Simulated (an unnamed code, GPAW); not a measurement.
# Second-order optical response of Cu3SeI (model structure)

How strongly does Cu3SeI (model structure) double the frequency of light? The cell was made here by substitution or stacking, whether or not such a phase is known. It was built so: All Ag replaced by Cu and S replaced by Se in the R3 structure of Ag3SI. The cell is first relaxed with the unnamed code.

Program: GPAW 26.7.0. Level of theory: DFT, PBE, plane-wave PAW (GPAW data sets), scalar-relativistic, independent-particle second-harmonic generation. Results are calculated unless marked as measured.

Most raw output is cut from this account.

### 1. Starting point

It takes space group R3 (No. 146, trigonal). The conventional cell has a = 6.664 Å, b = 6.664 Å, c = 8.162 Å, α = 90.00°, β = 90.00°, γ = 120.00°. I has 6 Cu at 2.93 to 3.06 Å nearest. Nearest to Se lie 6 Cu at 2.44 to 2.46 Å. Nearest to Cu lie 2 Se at 2.44 to 2.46 Å and 4 Cu at 2.92 to 3.01 Å and 2 I at 2.93 to 3.06 Å. All Ag replaced by Cu and S replaced by Se in the R3 structure of Ag3SI. Farther neighbours and most contacts between anions are not listed.

### 2. Relaxation

The structure was built or cut out here, so it is relaxed before any spectrum is computed.

This step: DFT, PBE, plane-wave PAW, default files, scalar-relativistic, relaxation (unnamed code).

Contents of input.yaml:

```yaml
crystal:
  lattice:
    - [3.33220152, 1.92384744, 2.72073115]
    - [-3.33220152, 1.92384744, 2.72073115]
    - [0.0, -3.84769489, 2.72073115]
  atoms:
    - { symbol: I, position: [0.5, 0.5, 0.5] }
    - { symbol: Se, position: [0.0319, 0.0319, 0.0319] }
    - { symbol: Cu, position: [0.8895, 0.0175, 0.53] }
    - { symbol: Cu, position: [0.0175, 0.53, 0.8895] }
    - { symbol: Cu, position: [0.53, 0.8895, 0.0175] }
kpoints:
  mp_grid: { grid: [5, 5, 5] }
scf:
  occupations: { method: fermi_dirac, width: 0.05 }
hamiltonian:
  xc: pbe
output:
  forces: true
  stress: true
relax:
  f_tol: 0.02
  max_steps: 50
  cell: {}
```

Command:

```console
> dft run input.yaml --threads 1 --pin off --max-ram 4096MiB --backend cpu --events-out ev --progress --plain --runs-dir out
```

It took 77 s on 1 thread of Intel Xeon Platinum 8488C (Sapphire Rapids), shared host; peak memory 0.49 GiB.

Step by step:

| step | energy less that of the first step (eV) | largest force component (eV/Å) | pressure (GPa) | volume (Å³) |
| --- | --- | --- | --- | --- |
| 1 | 0.0000 | 0.3830 | -2.22 | 104.65 |
| 2 | -0.1883 | 0.3452 | -0.55 | 99.74 |
| 3 | -0.2870 | 0.1265 | 1.47 | 94.75 |
| 4 | -0.3007 | 0.0520 | -0.67 | 98.13 |
| 5 | -0.3026 | 0.0786 | -0.19 | 97.77 |
| 6 | -0.3051 | 0.0445 | -0.05 | 97.11 |
| 7 | -0.3055 | 0.0183 | 0.02 | 97.07 |
| 8 | -0.3055 | 0.0124 | -0.02 | 97.09 |
| 9 | -0.3055 | 0.0003 | 0.00 | 97.08 |
| 10* | -0.3021 | 0.0003 | 0.02 | 97.08 |

Relaxation steps marked * repeat the geometry before them on a plane-wave basis chosen anew for their cell, so energy and pressure can jump there.

The run keeps the 3 symmetry operations that it works with, so distortions that break them were not tested.

| conventional cell, symmetrised | before | after | change |
| --- | --- | --- | --- |
| a (Å) | 6.664 | 6.447 | -3.3 % |
| b (Å) | 6.664 | 6.447 | -3.3 % |
| c (Å) | 8.162 | 8.091 | -0.9 % |
| volume (Å³/atom) | 20.93 | 19.42 | -7.2 % |

The atoms that moved most (Å, as changes of fractional coordinates times the final cell):

| atom | dx | dy | dz | length |
| --- | --- | --- | --- | --- |
| Cu5 | 0.230 | -0.039 | -0.066 | 0.242 |
| Cu4 | -0.081 | 0.218 | -0.066 | 0.242 |
| Cu3 | -0.149 | -0.179 | -0.066 | 0.242 |
| Se2 | 0.000 | 0.000 | 0.186 | 0.186 |
| I1 | 0.000 | 0.000 | 0.013 | 0.013 |

Final coordinates:

```
I Se Cu
1.0
     3.22338    1.86102    2.69710
    -3.22338    1.86102    2.69710
     0.00000   -3.72204    2.69710
I Se Cu
1 1 3
Cartesian
  0.0000 0.0000 4.0591
  0.0000 0.0000 0.4441
  2.6622 -0.4640 3.8093
  -1.7329 -2.0735 3.8093
  -0.9292 2.5375 3.8093
```

The relaxation ends with a largest force component of 3.3e-4 eV/Å and a pressure of 0.02 GPa.

### 3. Ground state

First the ground state: is it a metal or has it a gap?

This step: DFT, PBE, plane-wave PAW (GPAW data sets), scalar-relativistic, ground state (GPAW 26.7.0).

Contents of gs.py:

```python
from ase import Atoms
from ase.dft.bandgap import bandgap
from gpaw import GPAW, PW, FermiDirac

atoms = Atoms(['I', 'Se', 'Cu', 'Cu', 'Cu'],
              cell=[[3.22338107, 1.86101993, 2.69709895],
                    [-3.22338107, 1.86101993, 2.69709895],
                    [0.00000000, -3.72203986, 2.69709895]],
              scaled_positions=[[0.50166368, 0.50166368, 0.50166368],
                                [0.05488263, 0.05488263, 0.05488263],
                                [0.84217165, 0.01628323, 0.55389881],
                                [0.01628323, 0.55389881, 0.84217165],
                                [0.55389881, 0.84217165, 0.01628323]],
              pbc=[True, True, True])
atoms.calc = GPAW(mode=PW(450), xc='PBE', kpts={'size': (5, 5, 5), 'gamma': True},
                  occupations=FermiDirac(0.05), maxiter=150, txt='gs.txt')
print('energy (eV)', atoms.get_potential_energy())
print('Fermi level (eV)', atoms.calc.get_fermi_level())
print('valence electrons', atoms.calc.get_number_of_electrons())
print('gap (eV)', bandgap(atoms.calc, output=None)[0])
print('direct gap (eV)', bandgap(atoms.calc, direct=True, output=None)[0])
atoms.calc.write('gs.gpw')
```

Command:

```console
> OMP_NUM_THREADS=1 python gs.py
```

This step gave:

* energy: -15.94 eV
* Fermi energy: 6.586 eV
* gap on the k-mesh: 0.6448 eV
* direct gap on the mesh: 0.8358 eV
* electrons: 46

There is a gap, 0.64 eV on this mesh (points off the mesh can give less).

### 4. Momentum matrix elements

First the matrix elements, on the mesh without point-group folding.

This step: DFT, PBE, plane-wave PAW (GPAW data sets), scalar-relativistic, bands at fixed density, momentum matrix elements (GPAW 26.7.0).

Contents of nlo.py:

```python
from ase.dft.bandgap import bandgap
from gpaw import GPAW, FermiDirac
from gpaw.nlopt.matrixel import make_nlodata

calc = GPAW('gs.gpw').fixed_density(kpts={'size': (6, 6, 6), 'gamma': True}, nbands=48, convergence={'bands': 42},
                                    occupations=FermiDirac(0.001), symmetry={'point_group': False, 'time_reversal': True}, txt='nlo.txt')
print('gap (eV)', bandgap(calc, output=None)[0])
print('direct gap (eV)', bandgap(calc, direct=True, output=None)[0])
calc.write('nlo.gpw', mode='all')
make_nlodata('nlo.gpw', ni=0, nf=42).write('mml.npz')
```

Command:

```console
> OMP_NUM_THREADS=1 python nlo.py
```

### 5. Second-harmonic generation

χ(2) couples two photons to one and vanishes in a crystal with a centre of inversion.

This step: DFT, PBE, plane-wave PAW (GPAW data sets), scalar-relativistic, independent-particle second-harmonic generation (GPAW 26.7.0).

Contents of shg.py:

```python
import numpy as np
from gpaw.mpi import world
from gpaw.nlopt.basic import NLOData
from gpaw.nlopt.shg import get_shg

nlodata = NLOData.load('mml.npz', comm=world)
w = np.linspace(0.05, 6, 121)
for pol in ['xxx', 'xxy', 'xxz', 'xyz']:
    x = get_shg(nlodata, freqs=w, eta=0.05, pol=pol, eshift=0, gauge='lg', out_name=f'shg_{pol}.npy')
    np.savetxt(f'shg_{pol}.txt', np.c_[w, x[1].real * 1e12, x[1].imag * 1e12], fmt='%.5g', header='eV, Re and Im chi(2) in pm/V')
```

Command:

```console
> OMP_NUM_THREADS=1 python shg.py
```

Numbers from this step:

```
largest chi(2) component at low energy : 390.9 pm/V
largest chi(2) at a resonance          : 1918 pm/V
```

Sum at mesh points, not converged in k. |χ(2)(−2ω;ω,ω)| against pump photon energy:

| pump photon energy (eV) | xxx (pm/V) | xxy (pm/V) | xxz (pm/V) | xyz (pm/V) |
| --- | --- | --- | --- | --- |
| 0.25 | 350 | 85.2 | 624 | 32.1 |
| 0.50 | 452 | 322 | 1229 | 129 |
| 0.75 | 631 | 771 | 469 | 727 |
| 1.00 | 364 | 133 | 280 | 184 |
| 1.25 | 380 | 68.7 | 287 | 148 |
| 1.50 | 211 | 258 | 228 | 239 |
| 1.75 | 401 | 133 | 120 | 254 |
| 2.00 | 143 | 42.6 | 167 | 174 |
| 2.25 | 446 | 122 | 438 | 266 |
| 2.50 | 200 | 197 | 174 | 202 |
| 2.75 | 147 | 187 | 25.3 | 153 |
| 3.00 | 168 | 264 | 179 | 92.7 |
| 3.25 | 79.4 | 54.9 | 147 | 67.1 |
| 3.50 | 96.8 | 66.9 | 61.6 | 113 |
| 3.75 | 79.0 | 80.1 | 48.2 | 71.2 |
| 4.00 | 162 | 60.3 | 57.8 | 48.1 |
| 4.25 | 51.3 | 46.5 | 103 | 30.6 |
| 4.50 | 86.2 | 58.2 | 36.0 | 23.5 |
| 4.75 | 40.6 | 13.1 | 43.1 | 67.2 |
| 5.00 | 43.8 | 28.0 | 37.8 | 36.6 |
| 5.25 | 18.8 | 26.0 | 20.4 | 32.0 |
| 5.50 | 23.0 | 12.3 | 43.0 | 14.0 |
| 5.75 | 16.9 | 9.39 | 10.7 | 12.1 |
| 6.00 | 14.1 | 2.71 | 12.6 | 18.6 |

### 6. Summary of results

- largest chi(2) component at low energy (second-harmonic generation, xxz): 391 pm/V

In words: The largest component at low energy is 391 pm/V; the highest resonance of the components run reaches 1918 pm/V on the program's fine grid, a height that hangs on mesh and broadening. Heights and fine structure depend on the k-mesh and the broadening typed. These are independent-particle sums without local fields or excitons, and a gap that is too small makes χ(2) too large. Spin-orbit coupling is left out although heavy atoms are present. Second-order sums converge slowly in k, and this mesh is coarse, so single components can be off by a large factor. Besides steps told in other documents, this task had 2 runs with a known fault of program or setting; those not told in a step above aren't shown.

[Machine, clock and banner lines and Python warnings are left out of the logs.]

[Logs are printed without paths, hosts, clocks, repeated set-up lines and the standing remarks that a program may print on its own settings, such as how far it seeks lower states.]

[Hosts, paths, dates, database ids (printed as entryN), source tags and the programs' standing remarks are cut or masked in the printed files.]
